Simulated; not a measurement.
**Charge state −1 of I_O in CaO (Fm-3m)**

Aim: the structure, spin and electronic states of I_O in CaO (Fm-3m) with charge −1. The model is a cell of 54 host atoms with 1 O taken out and 1 I put in.

Main program and level: unnamed code; plane-wave PAW DFT, r2SCAN; relaxation and single points of a defect supercell at fixed charge in a uniform background.

**1. The structure**

The cell holds 54 atoms: 27 Ca, 26 O and 1 I. Cell: a = 10.173 Å, b = 10.173 Å, c = 10.173 Å, α = 60.0°, β = 60.0°, γ = 60.0°. It derives from CaO (space group Fm-3m). Nearest the centre at fractional (0.500, 0.500, 0.500): I28 at 0.00 Å, Ca51 at 2.40 Å, Ca47 at 2.40 Å, Ca35 at 2.40 Å, Ca45 at 2.40 Å, Ca29 at 2.40 Å, Ca33 at 2.40 Å, O22 at 3.39 Å. The cell carries charge −1.

Coordinates:

```xyz
54
Lattice="0.0000 7.1931 7.1931 7.1931 0.0000 7.1931 7.1931 7.1931 0.0000" Properties=species:S:1:pos:R:3 pbc="T T T"
Ca    0.0000    0.0000    0.0000
O     2.3977    2.3977    2.3977
Ca    2.3977    2.3977    0.0000
O     4.7954    4.7954    2.3977
Ca    4.7954    4.7954    0.0000
O     7.1931    7.1931    2.3977
Ca    2.3977    0.0000    2.3977
O     4.7954    2.3977    4.7954
Ca    4.7954    2.3977    2.3977
O     7.1931    4.7954    4.7954
Ca    7.1931    4.7954    2.3977
O     9.5908    7.1931    4.7954
Ca    4.7954    0.0000    4.7954
O     7.1931    2.3977    7.1931
Ca    7.1931    2.3977    4.7954
O     9.5908    4.7954    7.1931
Ca    9.5908    4.7954    4.7954
O    11.9885    7.1931    7.1931
Ca    0.0000    2.3977    2.3977
O     2.3977    4.7954    4.7954
Ca    2.3977    4.7954    2.3977
O     4.7954    7.1931    4.7954
Ca    4.7954    7.1931    2.3977
O     7.1931    9.5908    4.7954
Ca    2.3977    2.3977    4.7954
O     4.7954    4.7954    7.1931
Ca    4.7954    4.7954    4.7954
I     7.1931    7.1931    7.1931
Ca    7.1931    7.1931    4.7954
O     9.5908    9.5908    7.1931
Ca    4.7954    2.3977    7.1931
O     7.1931    4.7954    9.5908
Ca    7.1931    4.7954    7.1931
O     9.5908    7.1931    9.5908
Ca    9.5908    7.1931    7.1931
O    11.9885    9.5908    9.5908
Ca    0.0000    4.7954    4.7954
O     2.3977    7.1931    7.1931
Ca    2.3977    7.1931    4.7954
O     4.7954    9.5908    7.1931
Ca    4.7954    9.5908    4.7954
O     7.1931   11.9885    7.1931
Ca    2.3977    4.7954    7.1931
O     4.7954    7.1931    9.5908
Ca    4.7954    7.1931    7.1931
O     7.1931    9.5908    9.5908
Ca    7.1931    9.5908    7.1931
O     9.5908   11.9885    9.5908
Ca    4.7954    4.7954    9.5908
O     7.1931    7.1931   11.9885
Ca    7.1931    7.1931    9.5908
O     9.5908    9.5908   11.9885
Ca    9.5908    9.5908    9.5908
O    11.9885   11.9885   11.9885
```

Known beforehand: the electronic dielectric constant, 3.85, and the static one, 16.67, computed on the host (DFPT, PBEsol, on the r2SCAN cell), and a cell off the functional's own equilibrium shifts the ionic part.

The cell's shortest repeat is 10.2 Å.

Spin is on, and the cell's moment is fixed at 2 μB.

**2. Relaxation, r2SCAN**

Each atom starts 0.05 Å or so off its site in a random direction: a symmetric start keeps its symmetry, and would miss off-centre moves and Jahn–Teller distortions. Forces are taken at one point at (¼, ¼, ¼). The cell holds 1 electron more than the neutral one, with a uniform background that keeps it neutral on the whole. The moment is locked at 2 μB to get this spin state; other moments, where tried, are runs of their own.

The input, qm1_M2.relax/input.yaml:

```yaml
crystal:
  lattice:
    - [0.0, 2.39769239, 2.39769239]
    - [2.39769239, 0.0, 2.39769239]
    - [2.39769239, 2.39769239, 0.0]
  atoms:
    - { symbol: Ca, position: [0.0, 0.0, 0.0] }
    - { symbol: O, position: [0.5, 0.5, 0.5] }
  supercell: [3, 3, 3]
  defects: [{ substitution: { at: 27, symbol: I } }]
total_charge: -1
basis:
  ecutwfc: 500
  xc_grid: 2
hamiltonian:
  xc: r2scan
  pseudopotentials: { kind: paw, paw: { folder: soft_1 } }
kpoints:
  mp_grid: { grid: [1, 1, 1], shift: [0.25, 0.25, 0.25] }
magnetization:
  spin_polarized: true
  initial_magnetization: 2
  spin_locking: { lock_magnetization: hard }
scf:
  occupations: { method: fixed }
  max_iter: 60
output:
  forces: true
  charged_corrections: { epsilon: 3.85, static_epsilon: 16.67 }
relax:
  f_tol: 0.02
  max_steps: 80
  random_displacement: { amplitude: 0.05, seed: 7113 }
checkpoint:
  write: "../qm1_M2.relax.run"
  compress: false
  write_wavefunctions: true
  write_every: 100000
```

The run is started by

```bash
$ dft run input.yaml --threads 4 --pin off --max-ram 15073MiB --backend cpu --events-out ev --progress --plain --runs-dir out
```

Numbers of over 12 decimals in the logs are rounded to 6 here.

What it wrote:

```text
[... repeated set-up lines and file paths are left out, and long positions are rounded to six places ...]
Warning: This run holds its total moment fixed (magnetization.spin_locking.lock_magnetization: hard) and mixes its density by anderson or broyden (scf.mixing.algorithm, typed or taken by auto). [...]
Engine: dft, x86_64-unknown-linux-gnu
Pseudopotentials: kind: paw
Pseudopotential: Ca, paw, valence charge 10, recommended cutoff 500 eV (meta_gga), soft_1/Ca.paw
Pseudopotential: O, paw, valence charge 6, recommended cutoff 500 eV (meta_gga), soft_1/O.paw
Pseudopotential: I, paw, valence charge 17, recommended cutoff 500 eV (meta_gga), soft_1/I.paw
Functional definition: r2SCAN
  parameter k0 = 0.174
  parameter k1 = 0.065
  parameter a1 = 4.9479
  exchange = r2scan_x(k0 = k0, k1 = k1, a1 = a1)
  correlation = r2scan_c
Crystal: 54 atoms, lattice volume = 744.345 Å³
Basis set: ecut = 500 eV, 18883 PW (Γ), exchange–correlation on 150×150×150 points (8 copies of the dense FFT grid, shifted against one another)
Bands: 277, of which v1, the nominal top of the filled ones, is band 222 counted from 1 (221 counted from 0)
Symmetry: 1 space group operations
k-points: 1
Non-local potential: Ca, projectors of the file, l = 0: 3, l = 1: 2, l = 2: 2
Non-local potential: O, projectors of the file, l = 0: 2, l = 1: 2, l = 2: 1
Non-local potential: I, projectors of the file, l = 0: 2, l = 1: 2, l = 2: 2, l = 3: 1
PAW form: soft (Blöchl's): semilocal exchange-correlation on the pseudo side does not see the compensation charge
PAW frozen core: Ca, regenerated for the run's functional (the file was generated under x = pbe(κ = 0.804, μ = 0.219515), c = pbe(β = 0.066725))
PAW frozen core: O, regenerated for the run's functional (the file was generated under x = pbe(κ = 0.804, μ = 0.219515), c = pbe(β = 0.066725))
PAW frozen core: I, regenerated for the run's functional (the file was generated under x = pbe(κ = 0.804, μ = 0.219515), c = pbe(β = 0.066725))
PAW one-centre angular grid: Ca, 302 points (default); XC on 160 Gauss nodes
PAW one-centre angular grid: O, 302 points (default); XC on 160 Gauss nodes
PAW one-centre angular grid: I, 590 points (default); XC on 160 Gauss nodes
Initial density: superposition of atomic densities (chi_scale 0.1, normalization cell, long waves kept (reshape's long-wave potential 0.04 eV rms))
Starting moments: Σ|m| = 2 μB on 54 of 54 sites
Initial wavefunctions: pseudopotential atomic-orbital guess
Functional: x = r2scan, c = r2scan; τ floored in thin density (d = 2e-4 eV/Å³)
SCF iter   1: F=—  HF=-71579.244501 eV  |F-HF|=—  |Δ(HF+E_count)|=         —  Δρ=4.69e-2 (↑4.69e-2 ↓4.55e-2)  dr2=5.58e1  dr2_τ=3.64e-1  dr2_m=6.80e-2  M=2.000 μB ∫|m|=2.020 μB  β_m=1.20  ethr=3.10e-3  ⟨swp⟩=13.0  Hψ=2606  notcnv=0  defer=102
preconditioner: auto → Resta (q_TF=auto, 2.503 Å⁻¹)  ε∞=3.1  [insulator: Δε(μ)=0.066 eV  Ē_g=18.118 eV  n_scr=180 (ndim 8)  ℏωp=26.5 eV  f_vac=0.000  ε∞_Penn≈3.1]
spin=Collinear: Resta preconditioning applied to the charge; magnetization (m = ρ↑ − ρ↓) channel mixes plain (no charge-response kernel on spin).
SCF iter   2: F=—  HF=-71572.900325 eV  |F-HF|=—  |Δ(HF+E_count)|=    6.34e0  Δρ=1.88e-2 (↑1.88e-2 ↓1.88e-2)  dr2=1.10e1  dr2_τ=2.29e-1  dr2_m=3.30e-3  M=2.000 μB ∫|m|=2.086 μB  β_m=1.20  ethr=3.10e-3  ⟨swp⟩=4.5  Hψ=1100  notcnv=0  defer=102  κ⁻¹=1.0e0(r=1)
SCF iter   3: F=—  HF=-71572.506234 eV  |F-HF|=—  |Δ(HF+E_count)|=   3.94e-1  Δρ=1.17e-2 (↑1.16e-2 ↓1.17e-2)  dr2=4.49e0  dr2_τ=4.70e-2  dr2_m=2.95e-4  M=2.000 μB ∫|m|=2.100 μB  β_m=1.20  ethr=2.48e-3  ⟨swp⟩=3.0  Hψ=774  notcnv=0  defer=102  κ⁻¹=3.4e-2(r=2)
SCF iter   4: F=—  HF=-71573.682229 eV  |F-HF|=—  |Δ(HF+E_count)|=    1.18e0  Δρ=4.74e-3 (↑4.74e-3 ↓4.72e-3)  dr2=5.93e-1  dr2_τ=8.61e-3  dr2_m=6.67e-4  M=2.000 μB ∫|m|=2.114 μB  β_m=1.20  ethr=1.01e-3  ⟨swp⟩=3.0  Hψ=878  notcnv=0  defer=104  κ⁻¹=7.0e-3(r=3)
SCF iter   5: F=—  HF=-71573.870458 eV  |F-HF|=—  |Δ(HF+E_count)|=   1.88e-1  Δρ=2.78e-3 (↑2.78e-3 ↓2.75e-3)  dr2=1.40e-1  dr2_τ=3.21e-3  dr2_m=8.81e-5  M=2.000 μB ∫|m|=2.122 μB  β_m=1.20  ethr=1.34e-4  ⟨swp⟩=3.0  Hψ=770  notcnv=0  defer=106  κ⁻¹=7.8e-4(r=4)
SCF iter   6: F=—  HF=-71573.906391 eV  |F-HF|=—  |Δ(HF+E_count)|=   3.59e-2  Δρ=6.25e-4 (↑6.25e-4 ↓6.06e-4)  dr2=8.96e-3  dr2_τ=1.65e-4  dr2_m=1.38e-4  M=2.000 μB ∫|m|=2.120 μB  β_m=1.20  ethr=3.16e-5  ⟨swp⟩=5.0  Hψ=915  notcnv=0  defer=106  κ⁻¹=1.0e-4(r=5)
SCF iter   7: F=—  HF=-71573.910176 eV  |F-HF|=—  |Δ(HF+E_count)|=   3.79e-3  Δρ=3.88e-4 (↑3.88e-4 ↓3.52e-4)  dr2=3.87e-3  dr2_τ=5.57e-5  dr2_m=1.39e-5  M=2.000 μB ∫|m|=2.116 μB  β_m=1.20  ethr=2.02e-6  ⟨swp⟩=4.0  Hψ=733  notcnv=0  defer=106  κ⁻¹=2.2e-5(r=6)
SCF iter   8: F=—  HF=-71573.911641 eV  |F-HF|=—  |Δ(HF+E_count)|=   1.46e-3  Δρ=1.96e-4 (↑1.85e-4 ↓1.96e-4)  dr2=1.03e-3  dr2_τ=1.19e-5  dr2_m=9.71e-6  M=2.000 μB ∫|m|=2.112 μB  β_m=1.20  ethr=8.72e-7  ⟨swp⟩=3.0  Hψ=907  notcnv=0  defer=106  κ⁻¹=9.8e-6(r=7)
SCF iter   9: F=—  HF=-71573.911950 eV  |F-HF|=—  |Δ(HF+E_count)|=   3.09e-4  Δρ=7.30e-5 (↑5.99e-5 ↓7.30e-5)  dr2=1.25e-4  dr2_τ=1.53e-6  dr2_m=3.58e-6  M=2.000 μB ∫|m|=2.111 μB  β_m=1.20  ethr=2.33e-7  ⟨swp⟩=3.0  Hψ=986  notcnv=0  defer=106  κ⁻¹=2.1e-6(r=8)
SCF iter  10: F=—  HF=-71573.911982 eV  |F-HF|=—  |Δ(HF+E_count)|=   3.20e-5  Δρ=3.53e-5 (↑3.53e-5 ↓3.03e-5)  dr2=3.16e-5  dr2_τ=3.19e-7  dr2_m=1.15e-6  M=2.000 μB ∫|m|=2.112 μB  β_m=1.20  ethr=2.82e-8  ⟨swp⟩=3.5  Hψ=989  notcnv=0  defer=106  κ⁻¹=2.5e-6(r=8)
SCF iter  11: F=—  HF=-71573.911984 eV  |F-HF|=—  |Δ(HF+E_count)|=   2.61e-6  Δρ=2.58e-5 (↑2.58e-5 ↓2.18e-5)  dr2=1.66e-5  dr2_τ=1.83e-7  dr2_m=3.13e-7  M=2.000 μB ∫|m|=2.113 μB  β_m=1.20  ethr=2.25e-9  ⟨swp⟩=6.5  Hψ=1933  notcnv=0  κ⁻¹=9.7e-7(r=8)
SCF iter  12: F=-71573.911986 eV  HF=-71573.911983 eV  |F-HF|=2.49e-6  |Δ(HF+E_count)|=   1.45e-6  Δρ=1.51e-5 (↑1.51e-5 ↓1.46e-5)  dr2=3.47e-6  dr2_τ=1.23e-7  dr2_m=2.74e-8  M=2.000 μB ∫|m|=2.113 μB  ethr=2.25e-9  ⟨swp⟩=6.0  Hψ=1989  notcnv=0
SCF 1 converged in 12 iterations: F = -71573.911986 eV  dr2 = 3.47e-6
  greatest PAW one-centre occupation: 0.999 electrons in one spin orbital (limit 2), on the I atom at site 27 (counted from 0), in its partial waves of l = 2
relax step   1: F+E_penalty+E_count = -71573.91198551 eV  Δ(F+E_penalty+E_count) = +0.000e0 eV  max|allowed force component| = 8.646e0 eV/Å  Δτ_max = 0.0000 Å  (12 SCF iters, dr2 threshold 1.00e-5 eV, accepted)
[... the SCF cycles and remarks between the steps are left out from here to the last step ...]
[...]
SCF iter   2: F=—  HF=-71580.163157 eV  |F-HF|=—  |Δ(HF+E_count)|=   3.62e-3  Δρ=1.49e-4 (↑1.47e-4 ↓1.49e-4)  dr2=6.75e-4  dr2_τ=1.19e-5  dr2_m=2.45e-7  M=2.000 μB ∫|m|=2.223 μB  β_m=1.20  ethr=4.37e-7  ⟨swp⟩=2.0  Hψ=1035  notcnv=0  defer=105  κ⁻¹=1.0e0(r=1)
SCF iter   3: F=—  HF=-71580.163013 eV  |F-HF|=—  |Δ(HF+E_count)|=   1.45e-4  Δρ=8.19e-5 (↑8.18e-5 ↓8.19e-5)  dr2=1.73e-4  dr2_τ=3.06e-6  dr2_m=7.02e-8  M=2.000 μB ∫|m|=2.223 μB  β_m=1.20  ethr=1.52e-7  ⟨swp⟩=2.0  Hψ=792  notcnv=0  defer=105  κ⁻¹=4.0e-2(r=2)
SCF iter   4: F=—  HF=-71580.162997 eV  |F-HF|=—  |Δ(HF+E_count)|=   1.56e-5  Δρ=3.29e-5 (↑3.29e-5 ↓3.29e-5)  dr2=1.98e-5  dr2_τ=6.29e-7  dr2_m=1.42e-8  M=2.000 μB ∫|m|=2.223 μB  β_m=1.20  ethr=3.90e-8  ⟨swp⟩=2.0  Hψ=833  notcnv=0  defer=105  κ⁻¹=2.0e-3(r=3)
SCF iter   5: F=—  HF=-71580.164472 eV  |F-HF|=—  |Δ(HF+E_count)|=   1.48e-3  Δρ=1.50e-5 (↑1.50e-5 ↓1.50e-5)  dr2=4.68e-6  dr2_τ=1.31e-7  dr2_m=9.14e-9  M=2.000 μB ∫|m|=2.223 μB  β_m=1.20  ethr=4.45e-9  ⟨swp⟩=2.5  Hψ=625  notcnv=0  defer=105  κ⁻¹=2.5e-4(r=4)
SCF iter   6: F=—  HF=-71580.164472 eV  |F-HF|=—  |Δ(HF+E_count)|=   1.01e-7  Δρ=4.21e-6 (↑3.77e-6 ↓4.21e-6)  dr2=4.05e-7  dr2_τ=1.03e-8  dr2_m=1.20e-8  M=2.000 μB ∫|m|=2.223 μB  β_m=1.20  ethr=1.05e-9  ⟨swp⟩=2.5  Hψ=809  notcnv=0  defer=105  κ⁻¹=4.9e-5(r=5)
SCF iter   7: F=—  HF=-71580.164472 eV  |F-HF|=—  |Δ(HF+E_count)|=   5.39e-8  Δρ=2.83e-6 (↑2.83e-6 ↓2.78e-6)  dr2=1.35e-7  dr2_τ=4.29e-9  dr2_m=4.41e-10  M=2.000 μB ∫|m|=2.223 μB  β_m=1.20  ethr=2.25e-11  ⟨swp⟩=4.0  Hψ=1838  notcnv=0  κ⁻¹=9.6e-6(r=6)
SCF iter   8: F=-71580.164472 eV  HF=-71580.164472 eV  |F-HF|=8.13e-9  |Δ(HF+E_count)|=   3.83e-8  Δρ=1.15e-6 (↑1.14e-6 ↓1.15e-6)  dr2=1.48e-8  dr2_τ=5.54e-10  dr2_m=1.12e-10  M=2.000 μB ∫|m|=2.223 μB  ethr=2.25e-11  ⟨swp⟩=3.5  Hψ=1442  notcnv=0
SCF 6 converged in 8 iterations: F = -71580.164472 eV  dr2 = 1.48e-8
relax step   6: F+E_penalty+E_count = -71580.16447223 eV  Δ(F+E_penalty+E_count) = -2.278e-3 eV  max|allowed force component| = 1.015e-2 eV/Å  Δτ_max = 0.0059 Å  (8 SCF iters, accepted)
NSCF: frozen V_eff on 1 k-points
the band table was solved once a step of the walk had ended and its energy, with any forces and stress, was formed, with the checks that follow a solve (2510 applications of the Hamiltonian). They found nothing against the state; [...]
iter 1 solved again at ethr=3.34e-12 eV; its pass at ethr=3.10e-3 eV (dr2=1.48e-8 eV) is discarded
SCF iter   1: F=—  HF=-71580.164472 eV  |F-HF|=—  |Δ(HF+E_count)|=         —  Δρ=1.15e-6 (↑1.14e-6 ↓1.15e-6)  dr2=1.48e-8  dr2_τ=5.54e-10  dr2_m=1.11e-10  M=2.000 μB ∫|m|=2.223 μB  β_m=1.20  ethr=3.34e-12  ⟨swp⟩=3.0  Hψ=1973  notcnv=0
SCF iter   2: F=-71580.164472 eV  HF=-71580.164472 eV  |F-HF|=5.30e-9  |Δ(HF+E_count)|=   4.37e-9  Δρ=8.28e-7 (↑8.28e-7 ↓8.25e-7)  dr2=7.74e-9  dr2_τ=3.52e-10  dr2_m=4.54e-12  M=2.000 μB ∫|m|=2.223 μB  ethr=3.33e-12  ⟨swp⟩=2.0  Hψ=1006  notcnv=0
SCF 7 converged in 2 iterations: F = -71580.164472 eV  dr2 = 7.74e-9
NSCF: frozen V_eff on 1 k-points
the band table was solved once a step of the walk had ended and its energy, with any forces and stress, was formed, with the checks that follow a solve (1801 applications of the Hamiltonian). They found nothing against the state; [...]
SCF converged after 2 iterations
Stability not checked: this state was not tested for a lower state beside it, because the mixer in use, unlike msr1, does not test its closes by its own steps (another_mixer; see scf.mixing.algorithm and scf.lower_state_search)
Magnetization: 2.0000 μB (223.0000 up, 221.0000 down)
Absolute magnetization: 2.2272 μB (∫|ρ↑−ρ↓|, with the PAW one-centre terms)
Spin contamination: 0.0010 ħ² per cell (⟨S²⟩ above its minimum at these occupations)
Per-site moments (μB) at R_I (Å): [(0.016285, 0.954796), (-0.00190578, 0.988960), (0.027423, 0.975829), [... 51 left out ...]
Free energy (F): -71580.164472 eV
Harris-Foulkes:  -71580.164472 eV  (|F-HF|=5.30e-9)
Internal energy: -71580.164472 eV  (E = F + TS)
E sigma→0 (E₀):  -71580.164472 eV
Fermi energy:    12.326866 (↑ 12.326866, ↓ 7.817737) eV
--- Per-component energies (eV) ---
  E_band       = -3184.510260
  E_kinetic    = 11568.323858
  E_local      = -25150.487983  (includes V_loc(G=0)·N_el)
  E_nonlocal   = 3889.685304
  E_hartree    = 8586.397092
  E_xc         = -5452.941829
  E_vxc        = -7736.957248  (∫ρ·V_xc dr)
  E_paw        = -32615.706687  (= ΣΔE_a)
  E_vpaw       = -3400.259064  (= ΣTr[D̂ρ^β])
  E_aug_tail   = 0.006408  (compensation charges beyond the density's cutoff)
  E_vtau       = 472.384500  (kinetic-family band-sum trace: ∫τ·v_τ [+ j·A + Jᵃ·Aᵃ] dr)
  E_ewald      = -32398.725287
  E_core_change = -6.715348  (= ΣΔE_core)
  E_smearing   = -0.000000  (= −TS)
  E_closure    = 0.000000  (closes the sum)
  E_deformation_potential = -19.805220  (in the stress; not in F)
  Σ components = -71580.164472   (vs F -71580.164472, Δ=0.00e0)
--- Forces (eV/Å), atoms counted from 1 ---
  atom   1  Ca     0.00062141    -0.00103218     0.00224096
  atom   2  O      0.00285372    -0.00366010    -0.00330870
  [... 9 atoms left out ...]
  atom  12  O     -0.00085949     0.00131325     0.00995323
  [... 15 atoms left out ...]
  atom  28  I      0.01091368    -0.00309082    -0.00883975
  atom  29  Ca    -0.00130285    -0.00172997     0.00848050
  atom  30  O      0.00017418     0.00001176    -0.00003474
  [... 1 atom left out ...]
  atom  32  O     -0.00117672    -0.00245974     0.00038429
  atom  33  Ca     0.00373750     0.00350707    -0.00136877
  [... 1 atom left out ...]
  atom  35  Ca    -0.00302607    -0.00473739     0.00242651
  [... 9 atoms left out ...]
  atom  45  Ca    -0.00356849    -0.00143332    -0.00347273
  [... 1 atom left out ...]
  atom  47  Ca    -0.00084571    -0.00553213     0.00036636
  [... 3 atoms left out ...]
  atom  51  Ca     0.00353918    -0.00270689     0.00203445
  [... 3 atoms left out ...]
  max |Σ_I F_I| component: 6.86e-2 eV/Å
--- Charged-cell corrections in eV (Makov–Payne, q = -1.000 e, ε = 16.670) ---
  F (periodic)     = -71580.164472  (uncorrected; the corrections below are reported, never added to it)
  E_corr1          = +0.137647  (monopole, q²α_M/2εL)
  F Makov-Payne    = -71580.026825  (F + E_corr1; no measured alignment; for a localised charge, not one spread in a band: unchecked)
  no potential alignment in this run, which stands beside a crystal: run the host's input off dft write-host-input, and read the two finished runs by dft place-levels (neither reads a slab, a wire or a sheet, whose cell leaves a vacuum)
--- Band table (eV) ---
  k-point 0 ↑: bands = ["-37.1464", "-37.1463", "-37.1141", "-37.1068", [... 269 left out ...] "16.1728", "16.1729", "16.2225", "16.3016"]
  k-point 0 ↓: bands = ["-37.1471", "-37.1470", "-37.1142", "-37.1032", [... 269 left out ...] "16.2513", "16.2514", "16.2755", "16.3602"]
--- Relaxed structure (6 steps of the walk, 6 accepted, 0 SCFs on fresh bases) ---
  F+E_penalty+E_count = -71580.16447223 eV   max|allowed force component| = 1.015e-2 eV/Å
  atoms:
    - { symbol: Ca, position: [-0.000272, 0.001086, -0.000622] }
    - { symbol: O, position: [0.166181, 0.167584, 0.165617] }
    [... 9 atoms left out ...]
    - { symbol: O, position: [0.163301, 0.501116, 0.835689] }
    [... 15 atoms left out ...]
    - { symbol: I, position: [0.499836, 0.501005, 0.499328] }
    - { symbol: Ca, position: [0.311270, 0.312786, 0.688527] }
    - { symbol: O, position: [0.500372, 0.501874, 0.834701] }
    [... 1 atom left out ...]
    - { symbol: O, position: [0.499723, 0.837443, 0.163093] }
    - { symbol: Ca, position: [0.311443, 0.690222, 0.310973] }
    [... 1 atom left out ...]
    - { symbol: Ca, position: [0.310677, 0.689423, 0.687707] }
    [... 9 atoms left out ...]
    - { symbol: Ca, position: [0.688901, 0.312839, 0.310897] }
    [... 1 atom left out ...]
    - { symbol: Ca, position: [0.688119, 0.312061, 0.687733] }
    [... 3 atoms left out ...]
    - { symbol: Ca, position: [0.688083, 0.689428, 0.310260] }
    [... 3 atoms left out ...]
```

Wall time 5.6 min (4 threads of Intel Xeon Platinum 8259CL at 2.50GHz (Skylake/Cascade Lake), shared host); peak memory 3.4 GiB.

The steps of the relaxation:

```
step  energy less that of the first step (eV)  largest force component (eV/Å)
   1                                   0.0000                          8.6462
   2                                  -4.7852                          2.8919
   3                                  -6.1348                          0.4384
   4                                  -6.2447                          0.1091
   5                                  -6.2502                          0.0574
   6                                  -6.2525                          0.0102
```

The atoms that moved most (Å, from the sites as typed, ahead of the random displacement, the mean shift of all atoms taken out):

```
atom      dx      dy      dz  length
Ca29   0.006   0.005  -0.313   0.313
Ca47  -0.005   0.313  -0.005   0.313
Ca45  -0.312   0.005   0.006   0.313
Ca35   0.311  -0.005  -0.006   0.312
Ca33   0.005  -0.311   0.005   0.311
Ca51  -0.006  -0.005   0.311   0.311
  O6   0.001   0.001  -0.084   0.084
 O42  -0.002   0.083  -0.001   0.083
```

The largest force component ends at 0.0102 eV/Å, within the tolerance of 0.02 eV/Å. The energy fell by 6.25 eV, counted from the randomly displaced start.

Neighbours of I28 at the end:

```
atom  distance (Å)
Ca45         2.709
Ca51         2.709
Ca47         2.710
Ca33         2.710
Ca29         2.710
Ca35         2.710
 O46         3.418
 O22         3.418
 O10         3.418
 O26         3.419
 O30         3.419
 O40         3.420
 O34         3.420
 O24         3.420
 O44         3.421
 O32         3.421
```

(Continued in part 2 of 2.)

[Logs are printed without paths, hosts, clocks, repeated set-up lines and the standing remarks that a program may print on its own settings, such as how far it seeks lower states.]

[Hosts, paths, dates, database ids (printed as entryN), source tags and the programs' standing remarks are cut or masked in the printed files.]

[A defect's name tells the site on which it was built; relaxed atoms can leave that site.]

[For some hosts the program warned that the k-mesh of the response run may be too coarse for force constants and the static dielectric constant; such warnings are not shown here.]
